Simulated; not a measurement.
## Li (Im-3m, 1 atom in the cell): phonon inputs changed

Which inputs matter for the phonons of Li (Im-3m, 1 atom in the cell), and which break the run?

Program: an electronic-structure code. Level of theory: DFT PBE, scalar-relativistic, plane waves, norm-conserving pseudopotentials. Results are calculated unless marked as measured.

### Step 1. The structure

The structure is cubic, space group Im-3m (No. 229). Conventional cell: a = 3.436 Å, b = 3.436 Å, c = 3.436 Å, α = 90.00°, β = 90.00°, γ = 90.00°. Nearest to Li lie 8 Li at 2.98 Å.

### Step 2. Phonons on a q mesh

The cell comes from relaxations at this level that are not shown. Stability and thermal properties need the whole zone. Linear response on a 4×4×4 q mesh gives force constants as far as a supercell of that size would.

Input file input.yaml:

```yaml
crystal:
  lattice:
    - [-1.7178173906, 1.7178173906, 1.7178173906]
    - [1.7178173906, -1.7178173906, 1.7178173906]
    - [1.7178173906, 1.7178173906, -1.7178173906]
  atoms:
    - { symbol: Li, position: [0.0, 0.0, 0.0] }
kpoints:
  mp_grid: { grid: [16, 16, 16] }
hamiltonian:
  xc: pbe
  pseudopotentials: { kind: nc }
scf:
  occupations: { method: methfessel_paxton, width: 0.15 }
output:
  eigenvalues: true
phonons:
  method: dfpt
  qmesh: [4, 4, 4]
  temperatures: { t_max: 1000, t_step: 50 }
  qpath:
    path:
      - [[0.0, 0.0, 0.0], [0.5, -0.5, 0.5], [0.0, 0.0, 0.5], [0.0, 0.0, 0.0], [0.25, 0.25, 0.25], [0.5, -0.5, 0.5]]
      - [[0.25, 0.25, 0.25], [0.0, 0.0, 0.5]]
    npoints: 10
```

Command:

```sh
dft run input.yaml --threads 4 --pin off --max-ram 7168MiB --backend cpu --events-out ev --progress --plain --runs-dir out
```

Numbers of over 12 decimals in the logs are rounded to 6 here.

What it wrote:

```text
Engine: dft, aarch64-unknown-linux-gnu
Pseudopotentials: kind: nc
Pseudopotential: Li, nc, valence charge 3, recommended cutoff 1034.032677 eV (normal), Li.nc.paw
Functional definition: PBE
  parameter kappa = 0.804
  parameter beta = 0.066725
  exchange = pbe_x(kappa = kappa, mu = beta*pi^2/3)
  correlation = pbe_c(beta = beta)
Crystal: 1 atoms, lattice volume = 20.276 Å³
Basis set: ecut = 1034.032677 eV, 1505 PW (Γ), exchange–correlation on 64×64×64 points (8 copies of the dense FFT grid, shifted against one another)
Bands: 6, of which v1, the nominal top of the filled ones, is band 2 counted from 1 (1 counted from 0)
Symmetry: 48 space group operations
k-points: 145 of 4096
Non-local potential: Li, projectors of the file, l = 0: 2, l = 1: 2
Initial density: superposition of atomic densities (chi_scale 0.1, normalization cell)
Initial wavefunctions: pseudopotential atomic-orbital guess
Functional: x = pbe(κ = 0.804, μ = 0.219515), c = pbe(β = 0.066725)
SCF iter   1: F=—  HF=-196.877986 eV  |F-HF|=—  |Δ(HF+E_count)|=         —  Δρ=4.75e-3  dr2=4.06e-3  ethr=3.10e-3  ⟨swp⟩=5.2  Hψ=7975  notcnv=0
preconditioner: auto → none  [metal: Δε(μ)=0.035 eV  Ē_g=10.691 eV  σ=0.150 eV  W_gap=0.20  n_scr=0 (ndim 8)  ℏωp=8.2 eV  f_vac=0.000  D(μ)=0.57/eV (n_scr^D=0)]
SCF iter   2: F=—  HF=-196.876653 eV  |F-HF|=—  |Δ(HF+E_count)|=   1.33e-3  S|Δr|=    0.00e0  Δρ=1.94e-3  dr2=8.48e-4  ethr=1.35e-4  ⟨swp⟩=1.0  Hψ=2031  notcnv=0
SCF iter   3: F=—  HF=-196.876366 eV  |F-HF|=—  |Δ(HF+E_count)|=   2.87e-4  S|Δr|=    0.00e0  Δρ=2.38e-4  dr2=2.51e-6  ethr=2.83e-5  ⟨swp⟩=2.0  Hψ=983  notcnv=0  defer=1
SCF iter   4: F=—  HF=-196.876369 eV  |F-HF|=—  |Δ(HF+E_count)|=   2.90e-6  S|Δr|=    0.00e0  Δρ=2.18e-5  dr2=1.49e-8  ethr=8.37e-8  ⟨swp⟩=1.4  Hψ=888  notcnv=0  defer=1
SCF iter   5: F=—  HF=-196.876362 eV  |F-HF|=—  |Δ(HF+E_count)|=   7.38e-6  S|Δr|=    0.00e0  Δρ=3.08e-6  dr2=2.23e-10  ethr=4.96e-10  ⟨swp⟩=2.1  Hψ=1015  notcnv=0  defer=1
SCF iter   6: F=-196.876362 eV  HF=-196.876362 eV  |F-HF|=1.53e-12  |Δ(HF+E_count)|=  1.31e-10  S|Δr|=    0.00e0  Δρ=3.83e-7  dr2=7.02e-12  ethr=1.00e-12  ⟨swp⟩=6.5  Hψ=3864  notcnv=0
SCF 1 converged in 6 iterations: F = -196.876362 eV  dr2 = 7.02e-12
NSCF: frozen V_eff on 145 k-points
WARN: eigensolver did not converge in 6 slots of this pass, the one above among them; of largest residual over every band (k=1): 1 band(s) unlocked (lowest unlocked band 5, counted from 0; max residual 1.27e-4 eV among the unlocked bands, 1.27e-4 eV over every band); of lowest unlocked band (k=1): band 5
NSCF: frozen V_eff on 349 k-points
DFPT response loops at q = (0, 0, 0) (fractional): preconditioner auto → Kerker (q_TF=auto, 1.984 Å⁻¹) (partly filled bands, converged f_vac=0.000); β = 1.00, the filter's whole step (`scf.mixing.beta` (0.50) is not read by the response loops under this deck's `scf.mixing.preconditioner`; to damp them name `kerker` or `kerker_dos`, under which they read `scf.mixing.beta`, and type it under 1.00, their step now; both keys bind the ground state too); Broyden in place of MSR1
NSCF: frozen V_eff on 4352 k-points
DFPT response loops at q = (0, 0, 0.25) (fractional): mixed as the last ones told, above
NSCF: frozen V_eff on 2196 k-points
DFPT response loops at q = (0, 0, -0.5) (fractional): mixed as the last ones told, above
NSCF: frozen V_eff on 8192 k-points
DFPT response loops at q = (0, 0.25, 0.25) (fractional): mixed as the last ones told, above
NSCF: frozen V_eff on 1178 k-points
DFPT response loops at q = (0.25, 0.25, 0.25) (fractional): mixed as the last ones told, above
NSCF: frozen V_eff on 2320 k-points
DFPT response loops at q = (0.25, 0.25, -0.25) (fractional): mixed as the last ones told, above
NSCF: frozen V_eff on 4352 k-points
DFPT response loops at q = (0.25, -0.5, -0.5) (fractional): mixed as the last ones told, above
NSCF: frozen V_eff on 698 k-points
DFPT response loops at q = (-0.5, -0.5, -0.5) (fractional): mixed as the last ones told, above
SCF converged after 6 iterations
Stability not checked: this state was not tested for a lower state beside it, because cold or Methfessel-Paxton smearing, or corrected tetrahedra, fill the levels in a way that the test cannot read (fill_not_monotonic; see scf.lower_state_search)
Free energy (F): -196.876362 eV
Harris-Foulkes:  -196.876362 eV  (|F-HF|=1.53e-12)
Internal energy: -196.875613 eV  (E = F + TS)
E sigma→0 (E₀):  -196.876175 eV
Entropy (-TS):   -0.000748 eV (-0.748 meV/atom)
Fermi energy:    0.929087 eV
--- Per-component energies (eV) ---
  E_band       = -91.550676
  E_kinetic    = 145.557899
  E_local      = -139.707285  (includes V_loc(G=0)·N_el)
  E_nonlocal   = -137.969987
  E_hartree    = 49.790772
  E_xc         = -45.908599
  E_vxc        = -59.012834  (∫ρ·V_xc dr)
  E_ewald      = -68.638414
  E_smearing   = -0.000748  (= −TS)
  E_closure    = -0.000000  (closes the sum)
  Σ components = -196.876362   (vs F -196.876362, Δ=0.00e0)
--- Band table (eV; the first three rows and the last of 145) ---
  k-point 0: bands = ["-45.5692", "-2.6312", "15.5459", "15.5459", "15.5459", "20.3185"]
  k-point 1: bands = ["-45.5685", "-2.5572", "15.0432", "15.1686", "15.4159", "19.1522"]
  k-point 2: bands = ["-45.5664", "-2.3349", "13.5768", "14.3646", "15.0474", "18.1127"]
  k-point 144: bands = ["-45.5367", "6.4622", "6.4622", "6.4622", "8.7134", "8.7134"]
--- Phonons (Γ-DFPT): 1 representative perturbation + reference (Σ response iterations 3) ---
  ASR residual: 2.007e-4 → 0.000e0 eV/Å²; symmetrization residual: 8.132e-20 eV/Å²
  ASR residual per site (eV/Å²): 2.01e-4
  Γ frequencies (cm⁻¹): 0.00 0.00 0.00
--- Phonons (arbitrary-q DFPT): 8 irreducible q on the 4×4×4 mesh ---
  q = [0.0000, 0.0000, 0.0000] (star 1, of the zone-centre solve; hermiticity 1.02e-25, symmetrization 1.08e-15): 0.00 0.00 0.00
  q = [0.0000, 0.0000, 0.2500] (star 12, 2 solved perturbations in 3336 linear systems a pass and spin channel, the states on 2176 of 4096 k-point pairs; hermiticity 2.64e-8, symmetrization 2.45e-8, the responses' own estimated error 7.8e-6 eV/Å²): 32.93 133.94 225.92
  q = [0.0000, 0.0000, -0.5000] (star 6, 2 solved perturbations in 1719 linear systems a pass and spin channel, the states on 1098 of 4096 k-point pairs; hermiticity 3.16e-8, symmetrization 5.42e-9, the responses' own estimated error 7.3e-6 eV/Å²): 40.21 183.54 317.57
  q = [0.0000, 0.2500, 0.2500] (star 24, 2 solved perturbations in 6272 linear systems a pass and spin channel, the states on 4096 of 4096 k-point pairs; hermiticity 1.61e-8, symmetrization 1.58e-13, the responses' own estimated error 8.9e-6 eV/Å²): 126.30 248.19 299.14
  q = [0.2500, 0.2500, 0.2500] (star 2, 1 solved perturbation on 589 of 4096 k-point pairs; hermiticity 1.63e-8, symmetrization 8.15e-9, the responses' own estimated error 7.9e-6 eV/Å²): 261.83 261.83 261.83
  q = [0.2500, 0.2500, -0.2500] (star 6, 2 solved perturbations in 1808 linear systems a pass and spin channel, the states on 1160 of 4096 k-point pairs; hermiticity 7.49e-9, symmetrization 4.35e-9, the responses' own estimated error 7.9e-6 eV/Å²): 211.86 224.83 224.83
  q = [0.2500, -0.5000, -0.5000] (star 12, 2 solved perturbations in 3336 linear systems a pass and spin channel, the states on 2176 of 4096 k-point pairs; hermiticity 1.21e-7, symmetrization 6.26e-8, the responses' own estimated error 8.9e-6 eV/Å²): 215.87 281.90 312.10
  q = [-0.5000, -0.5000, -0.5000] (star 1, 1 solved perturbation on 349 of 4096 k-point pairs; hermiticity 1.73e-8, symmetrization 8.66e-9, the responses' own estimated error 7.6e-6 eV/Å²): 330.63 330.63 330.63
  sum rule: each row above includes the acoustic sum rule's correction from the zone centre's row sums; it moved no ω² by more than (2.80 cm⁻¹)²
  mesh force constants: q→R imaginary residual 0.00e0; ASR residual 2.007e-4 → 0.000e0 eV/Å²; symmetrization residual 1.110e-15 eV/Å²
  interpolated dispersion: 62 rows × 3 modes
  density of states and harmonic sums: on the 28×28×28 q-mesh, interpolated from the force constants of a 4×4×4 supercell (no non-analytic term)
  largest difference from the sums on the solved wave vectors: F 4.71e-3 eV, S 1.05e-5 and C_V 3.84e-6 eV/K
  zero-point energy: 0.039668 eV/cell   skipped modes (ω ≤ 0): 7, of them read as no rigid motion or as one in doubt: 4 (2.187e-3 modes/cell left out, lowest -14.99 cm⁻¹)   left out of the sums: 7.74e-4 of the cell's modes: C_V's classical limit lies that fraction below 3 k_B per atom; for a crystal, a wire or a layer, F and S can be off by more, and a phonons.interpolated_qmesh denser along its periods is the remedy for the sampling
```

The job ended after 43 s (4 threads of Arm Neoverse V2, shared host; peak memory 2.9 GiB).

Numbers from this step:

```
volume per atom                                         : 20.28 Å³
gap on the k-mesh                                       : 0 eV
sum-rule residual before enforcement                    : 2.01e-4 eV/Å²
lowest frequency on the path                            : -14.76 cm⁻¹
highest frequency on the path or at a solved wavevector : 330.6 cm⁻¹
lowest mode on the q mesh (acoustic modes at Γ apart)   : 32.93 cm⁻¹
```

Frequencies (cm⁻¹) solved at each irreducible wavevector; negative means imaginary. Frequencies by wavevector, by row:

```tsv
q in reciprocal lattice units	star	mode 1	mode 2	mode 3
0 0 0	1	0	0	0
0 0 0.25	12	32.9	133.9	225.9
0 0 -0.5	6	40.2	183.5	317.6
0 0.25 0.25	24	126.3	248.2	299.1
0.25 0.25 0.25	2	261.8	261.8	261.8
0.25 0.25 -0.25	6	211.9	224.8	224.8
0.25 -0.5 -0.5	12	215.9	281.9	312.1
-0.5 -0.5 -0.5	1	330.6	330.6	330.6
```

Symmetry leaves 8 wavevectors to solve. The lowest mode among them, the acoustic zeros apart, lies at q = (0, 0, 0.25) and is real, 32.9 cm⁻¹. Between them the interpolated path dips to 15i cm⁻¹.

### Step 3. Test: first element's mass doubled

The change under test: first element's mass doubled. Force constants stay, and frequencies scale with the masses. Against the base run the input also has a 2×2×2 q mesh.

Edit input.yaml of step 2 so:

```diff
@@ -18,3 +18,3 @@
   method: dfpt
-  qmesh: [4, 4, 4]
+  qmesh: [2, 2, 2]
   temperatures: { t_max: 1000, t_step: 50 }
@@ -25 +25,2 @@
     npoints: 10
+  masses: [{ species: Li, mass: 13.88 }]
```

What it wrote:

```text
[...]
Crystal: 1 atoms, lattice volume = 20.276 Å³
Basis set: ecut = 1034.032677 eV, 1505 PW (Γ), exchange–correlation on 64×64×64 points (8 copies of the dense FFT grid, shifted against one another)
Bands: 6, of which v1, the nominal top of the filled ones, is band 2 counted from 1 (1 counted from 0)
Symmetry: 48 space group operations
k-points: 145 of 4096
[...]
SCF iter   1: F=—  HF=-196.877986 eV  |F-HF|=—  |Δ(HF+E_count)|=         —  Δρ=4.75e-3  dr2=4.06e-3  ethr=3.10e-3  ⟨swp⟩=5.2  Hψ=7975  notcnv=0
[...]
SCF iter   6: F=-196.876362 eV  HF=-196.876362 eV  |F-HF|=1.53e-12  |Δ(HF+E_count)|=  1.31e-10  S|Δr|=    0.00e0  Δρ=3.83e-7  dr2=7.02e-12  ethr=1.00e-12  ⟨swp⟩=6.5  Hψ=3864  notcnv=0
SCF 1 converged in 6 iterations: F = -196.876362 eV  dr2 = 7.02e-12
NSCF: frozen V_eff on 145 k-points
[...]
SCF converged after 6 iterations
[...]
Free energy (F): -196.876362 eV
[...]
Internal energy: -196.875613 eV  (E = F + TS)
E sigma→0 (E₀):  -196.876175 eV
Entropy (-TS):   -0.000748 eV (-0.748 meV/atom)
Fermi energy:    0.929087 eV
[...]
--- Band table (eV; the first three rows and the last of 145) ---
[...]
ASR residual: 2.007e-4 → 0.000e0 eV/Å²; symmetrization residual: 8.132e-20 eV/Å²
  ASR residual per site (eV/Å²): 2.01e-4
  Γ frequencies (cm⁻¹): 0.00 0.00 0.00
--- Phonons (arbitrary-q DFPT): 3 irreducible q on the 2×2×2 mesh ---
[...]
interpolated dispersion: 62 rows × 3 modes
[...]
zero-point energy: 0.026629 eV/cell   skipped modes (ω ≤ 0): 3   left out of the sums: 5.69e-5 of the cell's modes: C_V's classical limit lies that fraction below 3 k_B per atom; for a crystal, a wire or a layer, F and S can be off by more, and a phonons.interpolated_qmesh denser along its periods is the remedy for the sampling
```

It took 8.4 s on 4 threads; peak memory 0.99 GiB.

Numbers from this step:

```yaml
lowest_frequency_on_the_path: 0 cm⁻¹
highest_frequency_on_the_path_or_at_a_solved_wavevector: 233.8 cm⁻¹
mean_frequency: 143.2 cm⁻¹
lowest_mode_on_the_q_mesh_acoustic_modes_at_gamma_apart: 28.43 cm⁻¹
```

Frequencies (cm⁻¹) solved at each irreducible wavevector; negative means imaginary. Frequencies by wavevector, by row:

```tsv
q in reciprocal lattice units	star	mode 1	mode 2	mode 3
0 0 0	1	0	0	0
0 0 -0.5	6	28.4	129.8	224.6
-0.5 -0.5 -0.5	1	233.8	233.8	233.8
```

With first element's mass doubled the modes at the wavevectors that both meshes hold move by up to 96.8 cm⁻¹.

### Step 4. Test: a typed displacement of 0.08 Å

The change under test: a typed displacement of 0.08 Å. A short step drowns in force noise and a long one picks up anharmonic terms. Against the base run the input also has finite displacements, to which this key belongs, in place of linear response, in a 2×2×2 supercell.

Edit input.yaml of step 3 so:

```diff
@@ -17,4 +17,4 @@
 phonons:
-  method: dfpt
-  qmesh: [2, 2, 2]
+  method: fd
+  supercell: [2, 2, 2]
   temperatures: { t_max: 1000, t_step: 50 }
@@ -25,2 +25,2 @@
     npoints: 10
-  masses: [{ species: Li, mass: 13.88 }]
+  amplitude: 0.08
```

What it wrote:

```text
[...]
Crystal: 8 atoms, lattice volume = 162.211 Å³
Basis set: ecut = 1034.032677 eV, 12215 PW (Γ), exchange–correlation on 128×128×128 points (8 copies of the dense FFT grid, shifted against one another)
Bands: 18, of which v1, the nominal top of the filled ones, is band 12 counted from 1 (11 counted from 0)
Symmetry: 384 space group operations
k-points: 29 of 512
[...]
SCF iter   1: F=—  HF=-1575.010894 eV  |F-HF|=—  |Δ(HF+E_count)|=         —  Δρ=3.70e-7  dr2=4.11e-11  ethr=4.17e-11  ⟨swp⟩=4.6  Hψ=2216  notcnv=0
[...]
SCF iter   2: F=-1575.010894 eV  HF=-1575.010894 eV  |F-HF|=7.96e-12  |Δ(HF+E_count)|=  1.57e-11  S|Δr|=    0.00e0  Δρ=1.73e-7  dr2=1.06e-11  ethr=1.00e-12  ⟨swp⟩=3.0  Hψ=1119  notcnv=0
SCF 1 converged in 2 iterations: F = -1575.010894 eV  dr2 = 1.06e-11
Symmetry: 8 space group operations
k-points: 59 of 512 (time reversal used)
iter 1 solved again at ethr=1.87e-5 eV; its pass at ethr=3.10e-3 eV (dr2=4.48e-3 eV) is discarded
[...]
SCF iter   7: F=-1575.006998 eV  HF=-1575.006998 eV  |F-HF|=1.82e-11  |Δ(HF+E_count)|=  4.37e-10  S|Δr|=    0.00e0  Δρ=1.48e-7  dr2=4.43e-11  ethr=1.00e-12  ⟨swp⟩=3.3  Hψ=4032  notcnv=0
SCF 2 converged in 7 iterations: F = -1575.006998 eV  dr2 = 4.43e-11
SCF converged after 2 iterations
[...]
Free energy (F): -1575.010894 eV
[...]
Internal energy: -1575.004907 eV  (E = F + TS)
E sigma→0 (E₀):  -1575.009397 eV
Entropy (-TS):   -0.005988 eV (-0.748 meV/atom)
Fermi energy:    0.929087 eV
[...]
--- Band table (eV; the first three rows and the last of 29) ---
  k-point 0: bands = [... 8 lower, -2.6312, 1.1869, 1.1869, 1.1869, 1.1869, 1.1869, 1.1869, 4.1817, ... 2 higher]
  k-point 1: bands = [... 8 lower, -2.5572, 0.7686, 1.1387, 1.1387, 1.1387, 1.1387, 1.2843, 4.2150, ... 2 higher]
  k-point 2: bands = [... 8 lower, -2.3349, -0.0178, 1.0341, 1.0341, 1.0341, 1.0341, 1.5761, 4.3196, ... 2 higher]
  k-point 28: bands = [... 8 lower, -0.2137, -0.2137, -0.2137, -0.2137, -0.2137, -0.2137, 4.3236, 4.3236, ... 2 higher]
--- Phonons: 1 displaced member + reference (amplitude 0.08 Å, Σ member SCF iterations 7) ---
  symmetry images taken by strict's conditions (phonons.symmetry_images: auto; settled by no image being taken that strict refuses)
  ASR residual: 2.416e-6 → 0.000e0 eV/Å²; symmetrization residual: 1.554e-15 eV/Å²
  largest component of a force at the reference: 2.2e-29 eV/Å
  ASR residual per site (eV/Å²): 2.42e-6
  Γ frequencies (cm⁻¹): 0.00 0.00 0.00
[...]
```

Wall time 14 s (4 threads); peak memory 0.98 GiB; 54 s of CPU time.

Numbers from this step:

- atoms in the supercell: 8
- sum-rule residual before enforcement: 2.42e-6 eV/Å²
- highest frequency on the path or at a solved wavevector: 330.2 cm⁻¹
- mean frequency: 202.5 cm⁻¹

With no gap, or one that is small against the smearing, the frequencies hang on the k mesh and the smearing, most of all near Kohn anomalies.

### Step 5. Results

```json
{
 "highest frequency, base (4×4×4)": "331 cm⁻¹",
 "highest frequency, first element's mass doubled (2×2×2)": "234 cm⁻¹",
 "highest frequency, a typed displacement of 0.08 Å (2×2×2)": "330 cm⁻¹"
}
```

With first element's mass doubled the modes at the wavevectors that both meshes hold move by up to 96.8 cm⁻¹. With no gap, or one that is small against the smearing, the frequencies hang on the k mesh and the smearing, most of all near Kohn anomalies. A phonon run warned that its eigensolver left some bands unconverged in a pass. These are harmonic frequencies at zero temperature: anharmonic shifts, linewidths and thermal expansion are left out.

[Logs are printed without paths, hosts, clocks, repeated set-up lines and the standing remarks that a program may print on its own settings, such as how far it seeks lower states.]

[Hosts, paths, dates, database ids (printed as entryN), source tags and the programs' standing remarks are cut or masked in the printed files.]
